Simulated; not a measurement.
**The substitutional impurity La_Ce in CeO2 (Fm-3m) at charge 0**

One charge state (0) of a substitutional impurity in CeO2 (Fm-3m), run in a cell of 81 host atoms with 1 Ce taken out and 1 La put in.

Main program and level: unnamed code; plane-wave PAW DFT, PBEsol+U (5 eV); relaxation and single points of a defect supercell.

In doubt: a part-filled 4f shell, where there is one, can sit in one of many states, so energies may not be the lowest and differences between runs may mislead; derivatives with an open 4f shell can jump between states, which bears on forces and vibrations.

## (1) The structure

The cell holds 81 atoms: 26 Ce, 54 O and 1 La. Its edges and angles: a = 11.485 Å, b = 11.485 Å, c = 11.485 Å, α = 60.0°, β = 60.0°, γ = 60.0°. It derives from CeO2 (space group Fm-3m). Nearest the centre at fractional (0.667, 0.333, 0.667): La70 at 0.00 Å, O60 at 2.34 Å, O33 at 2.34 Å, O36 at 2.34 Å, O68 at 2.34 Å, O44 at 2.34 Å, O42 at 2.34 Å, O62 at 2.34 Å.

As a file:

```xyz
81
Lattice="0.0000 8.1214 8.1214 8.1214 0.0000 8.1214 8.1214 8.1214 0.0000" Properties=species:S:1:pos:R:3 pbc="T T T"
Ce    0.0000    0.0000    0.0000
O     1.3536    1.3536    1.3536
O     4.0607    4.0607    4.0607
Ce    2.7071    2.7071    0.0000
O     4.0607    4.0607    1.3536
O     6.7678    6.7678    4.0607
Ce    5.4143    5.4143    0.0000
O     6.7678    6.7678    1.3536
O     9.4750    9.4750    4.0607
Ce    2.7071    0.0000    2.7071
O     4.0607    1.3536    4.0607
O     6.7678    4.0607    6.7678
Ce    5.4143    2.7071    2.7071
O     6.7678    4.0607    4.0607
O     9.4750    6.7678    6.7678
Ce    8.1214    5.4143    2.7071
O     9.4750    6.7678    4.0607
O    12.1821    9.4750    6.7678
Ce    5.4143    0.0000    5.4143
O     6.7678    1.3536    6.7678
O     9.4750    4.0607    9.4750
Ce    8.1214    2.7071    5.4143
O     9.4750    4.0607    6.7678
O    12.1821    6.7678    9.4750
Ce   10.8286    5.4143    5.4143
O    12.1821    6.7678    6.7678
O    14.8893    9.4750    9.4750
Ce    0.0000    2.7071    2.7071
O     1.3536    4.0607    4.0607
O     4.0607    6.7678    6.7678
Ce    2.7071    5.4143    2.7071
O     4.0607    6.7678    4.0607
O     6.7678    9.4750    6.7678
Ce    5.4143    8.1214    2.7071
O     6.7678    9.4750    4.0607
O     9.4750   12.1821    6.7678
Ce    2.7071    2.7071    5.4143
O     4.0607    4.0607    6.7678
O     6.7678    6.7678    9.4750
Ce    5.4143    5.4143    5.4143
O     6.7678    6.7678    6.7678
O     9.4750    9.4750    9.4750
Ce    8.1214    8.1214    5.4143
O     9.4750    9.4750    6.7678
O    12.1821   12.1821    9.4750
Ce    5.4143    2.7071    8.1214
O     6.7678    4.0607    9.4750
O     9.4750    6.7678   12.1821
Ce    8.1214    5.4143    8.1214
O     9.4750    6.7678    9.4750
O    12.1821    9.4750   12.1821
Ce   10.8286    8.1214    8.1214
O    12.1821    9.4750    9.4750
O    14.8893   12.1821   12.1821
Ce    0.0000    5.4143    5.4143
O     1.3536    6.7678    6.7678
O     4.0607    9.4750    9.4750
Ce    2.7071    8.1214    5.4143
O     4.0607    9.4750    6.7678
O     6.7678   12.1821    9.4750
Ce    5.4143   10.8286    5.4143
O     6.7678   12.1821    6.7678
O     9.4750   14.8893    9.4750
Ce    2.7071    5.4143    8.1214
O     4.0607    6.7678    9.4750
O     6.7678    9.4750   12.1821
Ce    5.4143    8.1214    8.1214
O     6.7678    9.4750    9.4750
O     9.4750   12.1821   12.1821
La    8.1214   10.8286    8.1214
O     9.4750   12.1821    9.4750
O    12.1821   14.8893   12.1821
Ce    5.4143    5.4143   10.8286
O     6.7678    6.7678   12.1821
O     9.4750    9.4750   14.8893
Ce    8.1214    8.1214   10.8286
O     9.4750    9.4750   12.1821
O    12.1821   12.1821   14.8893
Ce   10.8286   10.8286   10.8286
O    12.1821   12.1821   12.1821
O    14.8893   14.8893   14.8893
```

Known beforehand: the electronic dielectric constant, 6.59, and the static one, 24.95, from a response run on this crystal (DFPT, PBEsol+U) at that run's own cell.

The cell's shortest repeat is 11.5 Å.

Spin is on, and the cell's moment is fixed at 1 μB.

## (2) Relaxation, PBEsol+U (5 eV)

Each atom starts 0.05 Å or so off its site in a random direction: a symmetric start keeps its symmetry, and would miss off-centre moves and Jahn–Teller distortions. Forces are taken at the zone centre alone. The electron count is odd, so at least one spin is unpaired; this run locks the moment at 1 μB.

A first try with fixed occupations did not converge (100 cycles in all, 3.2 min). This run has a Fermi–Dirac width of 0.01 eV.

The input, q0_M1.relax_smeared/input.yaml:

```yaml
crystal:
  lattice:
    - [0.0, 2.70713888, 2.70713888]
    - [2.70713888, 0.0, 2.70713888]
    - [2.70713888, 2.70713888, 0.0]
  atoms:
    - { symbol: Ce, position: [0.0, 0.0, 0.0] }
    - { symbol: O, position: [0.25, 0.25, 0.25] }
    - { symbol: O, position: [0.75, 0.75, 0.75] }
  supercell: [3, 3, 3]
  defects: [{ substitution: { at: 69, symbol: La } }]
basis:
  ecutwfc: 420
  xc_grid: 2
hamiltonian:
  xc: pbesol
  hubbard:
    sites: [{ species: Ce, l: f, u_eff: 5.0 }]
    projectors: ortho-atomic
  pseudopotentials: { kind: paw, paw: { folder: soft_1 }, xc_functional: pbe }
kpoints:
  mp_grid: { grid: [1, 1, 1] }
magnetization:
  spin_polarized: true
  initial_magnetization: 1
  spin_locking: { lock_magnetization: hard }
scf:
  occupations: { method: fermi_dirac, width: 0.01 }
  max_iter: 100
output:
  forces: true
  charged_corrections:
    epsilon: 6.59
    static_epsilon: 24.95
    defect_position: [0.666667, 0.333333, 0.666667]
relax:
  f_tol: 0.02
  max_steps: 60
  random_displacement: { amplitude: 0.05, seed: 4562 }
checkpoint:
  write: "../q0_M1.relax_smeared.run"
  compress: false
  write_wavefunctions: true
  write_every: 100000
```

Command:

```bash
$ dft run input.yaml --threads 4 --pin off --max-ram 17899MiB --backend cpu --events-out ev --progress --plain --runs-dir out
```

Numbers of over 12 decimals in the logs are rounded to 6 here.

What it wrote:

```text
[... repeated set-up lines and file paths are left out, and long positions are rounded to six places ...]
band count auto-derived: 547, from the close of a first SCF at 405 (N_el = 647.0; filled up to band 324; 405 by the electrons, moments and atoms)
Engine: dft, aarch64-unknown-linux-gnu
Pseudopotentials: kind: paw
Pseudopotential: Ce, paw, valence charge 12, recommended cutoff 420 eV (normal), soft_1/Ce.paw
Pseudopotential: O, paw, valence charge 6, recommended cutoff 420 eV (normal), soft_1/O.paw
Pseudopotential: La, paw, valence charge 11, recommended cutoff 420 eV (normal), soft_1/La.paw
Functional definition: PBEsol
  exchange = pbesol_x
  correlation = pbesol_c
Crystal: 81 atoms, lattice volume = 1071.335 Å³
Basis set: ecut = 420 eV, 20875 PW (Γ), exchange–correlation on 160×160×160 points (8 copies of the dense FFT grid, shifted against one another)
Bands: 405, of which v1, the nominal top of the filled ones, is band 324 counted from 1 (323 counted from 0)
Symmetry: 1 space group operations
k-points: 1
Non-local potential: Ce, projectors of the file, l = 0: 3, l = 1: 2, l = 2: 2, l = 3: 3
Non-local potential: O, projectors of the file, l = 0: 2, l = 1: 2, l = 2: 1
Non-local potential: La, projectors of the file, l = 0: 3, l = 1: 2, l = 2: 2, l = 3: 3
PAW form: soft (Blöchl's): semilocal exchange-correlation on the pseudo side does not see the compensation charge
PAW frozen core: Ce, regenerated for the run's functional, and the local potential with it (the file was generated under x = pbe(κ = 0.804, μ = 0.219515), c = pbe(β = 0.066725))
PAW frozen core: O, regenerated for the run's functional, and the local potential with it (the file was generated under x = pbe(κ = 0.804, μ = 0.219515), c = pbe(β = 0.066725))
PAW frozen core: La, regenerated for the run's functional, and the local potential with it (the file was generated under x = pbe(κ = 0.804, μ = 0.219515), c = pbe(β = 0.066725))
PAW one-centre angular grid: Ce, 590 points (default); XC on 64 Gauss nodes
PAW one-centre angular grid: O, 110 points (default); XC on 64 Gauss nodes
PAW one-centre angular grid: La, 590 points (default); XC on 64 Gauss nodes
Initial density: superposition of atomic densities (chi_scale 0.1, normalization cell, long waves kept (reshape's long-wave potential 0.05 eV rms))
Starting moments: Σ|m| = 1 μB on 81 of 81 sites
Initial wavefunctions: pseudopotential atomic-orbital guess
Functional: x = pbesol(κ = 0.804, μ = 0.123457), c = pbesol(β = 0.046)
SCF iter   1: F=—  HF=-205158.293981 eV  |F-HF|=—  |Δ(HF+E_count)|=         —  Δρ=3.97e-2 (↑3.90e-2 ↓3.97e-2)  dr2=5.20e1  dr2_m=1.64e-1  M=1.000 μB ∫|m|=1.048 μB  β_m=0.30  ethr=3.10e-3  ⟨swp⟩=5.0  Hψ=3184  notcnv=0
preconditioner: auto → Resta (q_TF=auto, 2.508 Å⁻¹)  ε∞=6.2  [insulator: Δε(μ)=0.055 eV  Ē_g=12.074 eV  σ=0.010 eV  W_gap=0.88  n_scr=282 (ndim 8)  ℏωp=27.6 eV  f_vac=0.000  D(μ)=12.19/eV (n_scr^D=58)  ε∞_Penn≈6.2]
spin=Collinear: Resta preconditioning applied to the charge; magnetization (m = ρ↑ − ρ↓) channel mixes plain (no charge-response kernel on spin).
SCF iter   2: F=—  HF=-205148.532645 eV  |F-HF|=—  |Δ(HF+E_count)|=    9.76e0  Δρ=2.49e-2 (↑2.39e-2 ↓2.49e-2)  dr2=1.53e1  dr2_m=1.06e-1  M=1.000 μB ∫|m|=1.064 μB  β_m=0.42  ethr=3.10e-3  ⟨swp⟩=8.0  Hψ=2212  notcnv=0  defer=16
SCF iter   3: F=—  HF=-205146.806918 eV  |F-HF|=—  |Δ(HF+E_count)|=    1.73e0  Δρ=1.60e-2 (↑1.11e-2 ↓1.60e-2)  dr2=7.99e0  dr2_m=2.00e-1  M=1.000 μB ∫|m|=1.274 μB  β_m=0.48  ethr=2.36e-3  ⟨swp⟩=10.0  Hψ=2996  notcnv=0  defer=69
SCF iter   4: F=—  HF=-205146.511805 eV  |F-HF|=—  |Δ(HF+E_count)|=   2.95e-1  Δρ=1.02e-2 (↑7.23e-3 ↓1.02e-2)  dr2=3.61e0  dr2_m=7.99e-2  M=1.000 μB ∫|m|=1.188 μB  β_m=0.51  ethr=1.23e-3  ⟨swp⟩=8.0  Hψ=1967  notcnv=0  defer=105
SCF iter   5: F=—  HF=-205146.172249 eV  |F-HF|=—  |Δ(HF+E_count)|=   3.40e-1  Δρ=4.83e-3 (↑3.49e-3 ↓4.83e-3)  dr2=9.37e-1  dr2_m=2.14e-2  M=1.000 μB ∫|m|=1.203 μB  β_m=0.57  ethr=5.59e-4  ⟨swp⟩=7.0  Hψ=1847  notcnv=0  defer=134
SCF iter   6: F=—  HF=-205146.220698 eV  |F-HF|=—  |Δ(HF+E_count)|=   4.84e-2  Δρ=6.30e-3 (↑2.88e-3 ↓6.30e-3)  dr2=9.02e-1  dr2_m=5.47e-2  M=1.000 μB ∫|m|=1.255 μB  β_m=0.47  ethr=1.45e-4  ⟨swp⟩=7.0  Hψ=2129  notcnv=0  defer=146
SCF iter   7: F=—  HF=-205146.163091 eV  |F-HF|=—  |Δ(HF+E_count)|=   5.76e-2  Δρ=2.36e-3 (↑1.17e-3 ↓2.36e-3)  dr2=1.26e-1  dr2_m=7.68e-3  M=1.000 μB ∫|m|=1.245 μB  β_m=0.53  ethr=1.39e-4  ⟨swp⟩=7.0  Hψ=1775  notcnv=0  defer=123
SCF iter   8: F=—  HF=-205146.180793 eV  |F-HF|=—  |Δ(HF+E_count)|=   1.77e-2  Δρ=3.55e-3 (↑8.25e-4 ↓3.55e-3)  dr2=2.17e-1  dr2_m=2.52e-2  M=1.000 μB ∫|m|=1.269 μB  β_m=0.47  ethr=1.94e-5  ⟨swp⟩=7.5  Hψ=2072  notcnv=0  defer=136
SCF iter   9: F=—  HF=-205146.185655 eV  |F-HF|=—  |Δ(HF+E_count)|=   4.86e-3  Δρ=1.02e-3 (↑6.28e-4 ↓1.02e-3)  dr2=3.04e-2  dr2_m=1.21e-3  M=1.000 μB ∫|m|=1.259 μB  β_m=0.47  ethr=1.94e-5  ⟨swp⟩=6.5  Hψ=1561  notcnv=0  defer=151
SCF iter  10: F=—  HF=-205146.191723 eV  |F-HF|=—  |Δ(HF+E_count)|=   6.07e-3  Δρ=8.11e-4 (↑4.33e-4 ↓8.11e-4)  dr2=1.67e-2  dr2_m=8.99e-4  M=1.000 μB ∫|m|=1.258 μB  β_m=0.41  ethr=4.71e-6  ⟨swp⟩=6.5  Hψ=1822  notcnv=0  defer=146
SCF iter  11: F=—  HF=-205146.194792 eV  |F-HF|=—  |Δ(HF+E_count)|=   3.07e-3  Δρ=4.55e-4 (↑1.75e-4 ↓4.55e-4)  dr2=3.50e-3  dr2_m=4.29e-4  M=1.000 μB ∫|m|=1.262 μB  β_m=0.47  ethr=2.58e-6  ⟨swp⟩=5.0  Hψ=1592  notcnv=0  defer=129
SCF iter  12: F=—  HF=-205146.197855 eV  |F-HF|=—  |Δ(HF+E_count)|=   3.06e-3  Δρ=1.22e-4 (↑8.92e-5 ↓1.22e-4)  dr2=3.52e-4  dr2_m=2.16e-5  M=1.000 μB ∫|m|=1.262 μB  β_m=0.51  ethr=5.41e-7  ⟨swp⟩=5.0  Hψ=1566  notcnv=0  defer=116
SCF iter  13: F=—  HF=-205146.198177 eV  |F-HF|=—  |Δ(HF+E_count)|=   3.23e-4  Δρ=8.91e-5 (↑4.69e-5 ↓8.91e-5)  dr2=1.57e-4  dr2_m=1.60e-5  M=1.000 μB ∫|m|=1.262 μB  β_m=0.50  ethr=5.44e-8  ⟨swp⟩=4.5  Hψ=1590  notcnv=0  defer=94
SCF iter  14: F=—  HF=-205146.198241 eV  |F-HF|=—  |Δ(HF+E_count)|=   6.40e-5  Δρ=2.65e-5 (↑1.83e-5 ↓2.65e-5)  dr2=1.47e-5  dr2_m=1.03e-6  M=1.000 μB ∫|m|=1.262 μB  β_m=0.49  ethr=2.43e-8  ⟨swp⟩=4.0  Hψ=1374  notcnv=0  defer=79
SCF iter  15: F=—  HF=-205146.198253 eV  |F-HF|=—  |Δ(HF+E_count)|=   1.18e-5  Δρ=3.14e-5 (↑9.00e-6 ↓3.14e-5)  dr2=1.78e-5  dr2_m=2.21e-6  M=1.000 μB ∫|m|=1.262 μB  β_m=0.49  ethr=1.55e-9  ⟨swp⟩=5.0  Hψ=2393  notcnv=0
SCF iter  16: F=—  HF=-205146.198256 eV  |F-HF|=—  |Δ(HF+E_count)|=   2.70e-6  Δρ=3.31e-5 (↑6.61e-6 ↓3.31e-5)  dr2=1.78e-5  dr2_m=2.21e-6  M=1.000 μB ∫|m|=1.262 μB  β_m=0.39  ethr=2.27e-9  ⟨swp⟩=4.0  Hψ=1228  notcnv=0  defer=71
SCF iter  17: F=-205146.198253 eV  HF=-205146.198256 eV  |F-HF|=2.69e-6  |Δ(HF+E_count)|=   7.47e-8  Δρ=1.61e-5 (↑3.96e-6 ↓1.61e-5)  dr2=4.00e-6  dr2_m=5.39e-7  M=1.000 μB ∫|m|=1.262 μB  ethr=1.55e-9  ⟨swp⟩=3.0  Hψ=1931  notcnv=0
SCF 1, on 405 bands, converged in 17 iterations: F = -205146.198253 eV; the run's SCF on all bands comes behind
  greatest PAW one-centre occupation: 0.984 electrons in one spin orbital (limit 2), on the Ce atom at site 0 (counted from 0), in its partial waves of l = 0
Bands: 547, of which v1, the nominal top of the filled ones, is band 324 counted from 1 (323 counted from 0)
Initial density: handed on by an earlier stage of this run
Starting moments: Σ|m| = 1 μB on 81 of 81 sites; this step starts from the density that it was given
iter 1 solved again at ethr=5.41e-8 eV; its pass at ethr=3.10e-3 eV (dr2=3.50e-4 eV) is discarded
SCF iter   1: F=—  HF=-205146.198256 eV  |F-HF|=—  |Δ(HF+E_count)|=         —  Δρ=1.61e-5 (↑3.91e-6 ↓1.61e-5)  dr2=3.98e-6  dr2_m=5.41e-7  M=1.000 μB ∫|m|=1.262 μB  β_m=0.30  ethr=5.41e-8  ⟨swp⟩=3.0  Hψ=7884  notcnv=0
iter 2 did not close the SCF: its close was put off for a magnetic moment that had not settled (scf_convergence_deferred on its scf_iter line)
SCF iter   2: F=-205146.198252 eV  HF=-205146.198256 eV  |F-HF|=4.38e-6  |Δ(HF+E_count)|=   1.98e-7  Δρ=1.90e-5 (↑3.32e-6 ↓1.90e-5)  dr2=5.63e-6  dr2_m=7.38e-7  M=1.000 μB ∫|m|=1.262 μB  β_m=0.30  ethr=6.15e-10  ⟨swp⟩=3.0  Hψ=2395  notcnv=0
SCF iter   3: F=-205146.198256 eV  HF=-205146.198256 eV  |F-HF|=2.02e-7  |Δ(HF+E_count)|=   1.30e-7  Δρ=3.37e-6 (↑2.25e-6 ↓3.37e-6)  dr2=1.99e-7  dr2_m=2.82e-8  M=1.000 μB ∫|m|=1.262 μB  ethr=6.15e-10  ⟨swp⟩=1.0  Hψ=2201  notcnv=0
SCF 2 converged in 3 iterations: F = -205146.198256 eV  dr2 = 1.99e-7
relax step   1: F+E_penalty+E_count = -205146.19825624 eV  Δ(F+E_penalty+E_count) = +0.000e0 eV  max|allowed force component| = 1.443e0 eV/Å  Δτ_max = 0.0000 Å  (20 SCF iters, dr2 threshold 1.00e-5 eV, accepted)
[... the SCF cycles and remarks between the steps are left out from here to the last step ...]
relax step   2: F+E_penalty+E_count = -205146.78913390 eV  Δ(F+E_penalty+E_count) = -5.909e-1 eV  max|allowed force component| = 9.990e-1 eV/Å  Δτ_max = 0.1971 Å  (13 SCF iters, dr2 threshold 1.00e-4 eV, accepted)
relax step   3: F+E_penalty+E_count = -205147.65980750 eV  Δ(F+E_penalty+E_count) = -8.707e-1 eV  max|allowed force component| = 9.543e-2 eV/Å  Δτ_max = 0.0987 Å  (13 SCF iters, dr2 threshold 6.24e-5 eV, accepted)
relax step   4: F+E_penalty+E_count = -205147.66693475 eV  Δ(F+E_penalty+E_count) = -7.127e-3 eV  max|allowed force component| = 1.338e-2 eV/Å  Δτ_max = 0.0121 Å  (13 SCF iters, dr2 threshold 5.69e-7 eV, accepted)
iter 1 solved again at ethr=5.08e-12 eV; its pass at ethr=3.10e-3 eV (dr2=3.29e-8 eV) is discarded
SCF iter   1: F=—  HF=-205147.666935 eV  |F-HF|=—  |Δ(HF+E_count)|=         —  Δρ=1.15e-6 (↑5.87e-7 ↓1.15e-6)  dr2=3.28e-8  dr2_m=2.07e-9  M=1.000 μB ∫|m|=1.305 μB  β_m=0.30  ethr=5.08e-12  ⟨swp⟩=1.0  Hψ=3040  notcnv=0  defer=268
iter 2 did not close the SCF: its close was put off for a magnetic moment that had not settled (scf_convergence_deferred on its scf_iter line)
SCF iter   2: F=-205147.666935 eV  HF=-205147.666935 eV  |F-HF|=6.29e-9  |Δ(HF+E_count)|=  1.16e-10  Δρ=7.79e-7 (↑3.75e-7 ↓7.79e-7)  dr2=1.47e-8  dr2_m=1.05e-9  M=1.000 μB ∫|m|=1.305 μB  β_m=0.27  ethr=5.07e-12  ⟨swp⟩=3.0  Hψ=1788  notcnv=0
SCF iter   3: F=-205147.666935 eV  HF=-205147.666935 eV  |F-HF|=1.46e-9  |Δ(HF+E_count)|=  2.91e-10  Δρ=3.64e-7 (↑2.92e-7 ↓3.64e-7)  dr2=4.49e-9  dr2_m=2.82e-10  M=1.000 μB ∫|m|=1.305 μB  ethr=2.28e-12  ⟨swp⟩=1.0  Hψ=1977  notcnv=0
SCF 6 converged in 3 iterations: F = -205147.666935 eV  dr2 = 4.49e-9
relax step   5: F+E_penalty+E_count = -205147.66693477 eV  Δ(F+E_penalty+E_count) = -2.145e-8 eV  max|allowed force component| = 1.335e-2 eV/Å  Δτ_max = 0.0000 Å  (3 SCF iters, accepted)
NSCF: frozen V_eff on 1 k-points
the band table was solved once a step of the walk had ended and its energy, with any forces and stress, was formed, with the checks that follow a solve (2785 applications of the Hamiltonian). They found nothing against the state; [...]
SCF converged after 3 iterations
Magnetization: 1.0000 μB (324.0000 up, 323.0000 down)
Absolute magnetization: 1.3101 μB (∫|ρ↑−ρ↓|, with the PAW one-centre terms)
Spin contamination: 0.0012 ħ² per cell (⟨S²⟩ above its minimum at these occupations)
Per-site moments (μB) at R_I (Å): [(0.00122646, 0.963199), (0.020436, 0.965555), (0.011023, 0.965798), [... 78 left out ...]
Free energy (F): -205147.666935 eV
Harris-Foulkes:  -205147.666935 eV  (|F-HF|=1.46e-9)
Internal energy: -205147.646925 eV  (E = F + TS)
E sigma→0 (E₀):  -205147.656930 eV
Entropy (-TS):   -0.020010 eV (-0.247 meV/atom)
Fermi energy:    10.860632 (↑ 12.070780, ↓ 10.860632) eV
--- Per-component energies (eV) ---
  E_band       = 474.815315
  E_kinetic    = 15662.872783
  E_local      = -24659.934361  (includes V_loc(G=0)·N_el)
  E_nonlocal   = 5243.220919
  E_hartree    = 9142.384384
  E_xc         = -7898.940206
  E_vxc        = -9700.589111  (∫ρ·V_xc dr)
  E_hubbard    = 45.818246  (on-site DFT+U / exact-exchange correction)
  E_vhub       = 41.762122  (the Hubbard potential's part of the band-sum identity)
  E_paw        = -156220.771230  (= ΣΔE_a)
  E_vpaw       = -4397.327419  (= ΣTr[D̂ρ^β])
  E_aug_tail   = 0.041351  (compensation charges beyond the density's cutoff)
  E_ewald      = -46470.285485
  E_core_change = 7.946673  (= ΣΔE_core)
  E_smearing   = -0.020010  (= −TS)
  E_closure    = -0.000000  (closes the sum)
  Σ components = -205147.666935   (vs F -205147.666935, Δ=0.00e0)
--- Forces (eV/Å), atoms counted from 1 ---
  atom   1  Ce     0.00410450     0.00496234    -0.00136270
  atom   2  O      0.00260826    -0.00181363     0.00136484
  [... 30 atoms left out ...]
  atom  33  O     -0.00312127    -0.00143657     0.00038001
  [... 2 atoms left out ...]
  atom  36  O      0.00019932     0.00148068     0.00217990
  [... 5 atoms left out ...]
  atom  42  O     -0.00006759     0.00005864    -0.00264833
  [... 1 atom left out ...]
  atom  44  O      0.00236743    -0.00342112     0.00170954
  [... 15 atoms left out ...]
  atom  60  O     -0.00203239     0.00226800    -0.00143003
  [... 1 atom left out ...]
  atom  62  O     -0.00346848     0.00213696     0.00049444
  [... 5 atoms left out ...]
  atom  68  O     -0.00033644    -0.00224003     0.00099144
  [... 1 atom left out ...]
  atom  70  La    -0.00080049     0.00045253    -0.00057643
  atom  71  O      0.00192425     0.00224825     0.00143156
  [... 7 atoms left out ...]
  atom  79  Ce    -0.00408282    -0.00383410    -0.00559230
  [... 2 atoms left out ...]
  max |Σ_I F_I| component: 3.92e-6 eV/Å
--- Band table (eV) ---
  k-point 0 ↑: bands = ["-22.5681", "-22.4367", "-22.4326", "-22.4323", [... 539 left out ...] "17.2754", "17.2755", "17.3170", "17.3175"]
  k-point 0 ↓: bands = ["-22.5688", "-22.4387", "-22.4348", "-22.4344", [... 539 left out ...] "17.2800", "17.2801", "17.3274", "17.3281"]
Occupation matrices written to <dir>
--- The result so far, ahead of a search for a lower minimum behind the relaxation; the run's own can be another ---
--- Relaxed structure (5 steps of the walk, 5 accepted, 0 SCFs on fresh bases) ---
  F+E_penalty+E_count = -205147.66693477 eV   max|allowed force component| = 1.335e-2 eV/Å
  atoms:
    - { symbol: Ce, position: [0.000182, -0.000186, 0.000120] }
    - { symbol: O, position: [0.083451, 0.082859, 0.083419] }
    [... 30 atoms left out ...]
    - { symbol: O, position: [0.580062, 0.246863, 0.580137] }
    [... 2 atoms left out ...]
    - { symbol: O, position: [0.580063, 0.246827, 0.926136] }
    [... 5 atoms left out ...]
    - { symbol: O, position: [0.580085, 0.593014, 0.580048] }
    [... 1 atom left out ...]
    - { symbol: O, position: [0.406979, 0.419915, 0.753155] }
    [... 15 atoms left out ...]
    - { symbol: O, position: [0.926273, 0.246837, 0.580005] }
    [... 1 atom left out ...]
    - { symbol: O, position: [0.753157, 0.073743, 0.753121] }
    [... 5 atoms left out ...]
    - { symbol: O, position: [0.753159, 0.419884, 0.407033] }
    [... 1 atom left out ...]
    - { symbol: La, position: [0.666610, 0.333379, 0.666584] }
    - { symbol: O, position: [0.753147, 0.419860, 0.753063] }
    [... 7 atoms left out ...]
    - { symbol: Ce, position: [0.666640, 0.667208, 0.666580] }
    [... 83 atoms left out ...]
```

Wall time 8.1 min (4 threads of Arm Neoverse V1, shared host); peak memory 3.7 GiB; 31 min of CPU time.

Step by step:

| step | energy less that of the first step (eV) | largest force component (eV/Å) |
| --- | --- | --- |
| 1 | 0.0000 | 1.4426 |
| 2 | -0.5909 | 0.9990 |
| 3 | -1.4616 | 0.0954 |
| 4 | -1.4687 | 0.0134 |
| 5 | -1.4687 | 0.0134 |

The atoms that moved most (Å, from the sites as typed, ahead of the random displacement):

| atom | dx | dy | dz | length |
| --- | --- | --- | --- | --- |
| O42 | 0.052 | -0.052 | 0.052 | 0.091 |
| O60 | -0.052 | 0.052 | 0.052 | 0.090 |
| O44 | 0.052 | -0.052 | -0.052 | 0.090 |
| O62 | -0.052 | 0.052 | -0.052 | 0.090 |
| O68 | -0.052 | -0.052 | 0.052 | 0.090 |
| O36 | 0.052 | 0.051 | -0.052 | 0.090 |
| O33 | -0.051 | -0.052 | -0.052 | 0.089 |
| O71 | 0.051 | 0.051 | 0.052 | 0.089 |

The largest force component ends at 0.0134 eV/Å, within the tolerance of 0.02 eV/Å. The energy fell by 1.47 eV, counted from the randomly displaced start.

Neighbours of La70 at the end:

| atom | distance (Å) |
| --- | --- |
| O71 | 2.434 |
| O33 | 2.434 |
| O68 | 2.434 |
| O36 | 2.434 |
| O44 | 2.435 |
| O62 | 2.435 |
| O42 | 2.435 |
| O60 | 2.435 |

(Continued in part 2 of 3.)

[Logs are printed without paths, hosts, clocks, repeated set-up lines and the standing remarks that a program may print on its own settings, such as how far it seeks lower states.]

[Hosts, paths, dates, database ids (printed as entryN), source tags and the programs' standing remarks are cut or masked in the printed files.]

[A defect's name tells the site on which it was built; relaxed atoms can leave that site.]

[For some hosts the program warned that the k-mesh of the response run may be too coarse for force constants and the static dielectric constant; such warnings are not shown here.]
